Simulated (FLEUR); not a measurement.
## Ni3Pt: energy over the lowest against total spin moment, fitted and tested on a withheld row

System: Ni3Pt, 3 Ni and 1 Pt in the cell, space group Pm-3m. Cell as run: a = 3.625, b = 3.625, c = 3.625 Å, angles 90.0, 90.0, 90.0°, 4 atoms. From the study “Fixed-spin-moment curve of Ni3Pt with FLEUR”.

Method: PBE; all-electron FLAPW, Dirac cores, scalar-relativistic bands (FLEUR MaX-R8.1). Settings shared by all rows: kmax 3.6 1/bohr, hist occupations, smearing width 0.05 eV, 10×10×10 k-mesh.

Results; the value marked ? is withheld:

```
total spin moment (μB a cell)  energy over the lowest (meV a cell)
                            0                                105.4
                        0.527                                 96.1
                        1.055                                 71.2
                        1.582                                 38.7
                         2.11                                  9.2
                       2.4191                                  0.0
                        2.637                                  3.7
                        3.164                                    ?
                        3.692                                259.3
                        4.219                                602.1
```

Q: Fit the rows given and predict the energy over the lowest at total spin moment = 3.164 μB a cell.

**Law.** Time reversal makes the energy at fixed moment even in the moment, so it is expanded as a Landau series in M². In symbols, E = c0 + c2 M² + c4 M⁴ + c6 M⁶, with energy over the lowest in meV a cell.

**Fit.** Least squares on 9 rows gives c0 = 107.628, c2 = -37.453, c4 = 3.1499 and c6 = 0.029117.

```
total spin moment (μB a cell)  computed     fit  computed − fit
                            0     105.4  107.63           -2.23
                        0.527      96.1   97.47           -1.37
                        1.055      71.2   69.88            1.32
                        1.582      38.7   34.08            4.62
                         2.11       9.2    5.89            3.31
                       2.4191       0.0    2.16           -2.16
                        2.637       3.7    9.29           -5.59
                        3.692     259.3  256.11            3.19
                        4.219     602.1  603.19           -1.09
```

The fit has a minimum at M = 2.35 μB a cell. Its quadratic term is negative, which makes M = 0 a maximum of the fitted curve.

**Prediction.** At total spin moment = 3.164 μB a cell the law predicts 77.58 meV a cell. The computed value is 77.8 meV a cell, 0.22 above the prediction. The row lies between fitted rows, so this is an interpolation. The miss is smaller than the rms residual of the fit, 3.13.

Measured cost of this study's runs, whether or not they are used above (FLEUR, SCF, Ni3Pt, 4 atoms, k-mesh 10×10×10), all on 4 MPI ranks of Arm Neoverse N1, shared host:

| level | runs | wall time |
| --- | --- | --- |
| PBE, LAPW, spin-polarised | 9 | 41 to 67 s each |
| PBE, LAPW | 1 | 29 s |

[Logs and program files are shortened in this print: banners, set-up blocks, solver, clock and traceback lines can be left out without a mark of their own.]

[Logs are printed without paths, hosts, clocks, repeated set-up lines and the standing remarks that a program may print on its own settings, such as how far it seeks lower states.]

[Hosts, paths, dates, database ids (printed as entryN), source tags and the programs' standing remarks are cut or masked in the printed files.]

[Where a cell is said to come from a database of computed structures, the database is the Materials Project.]
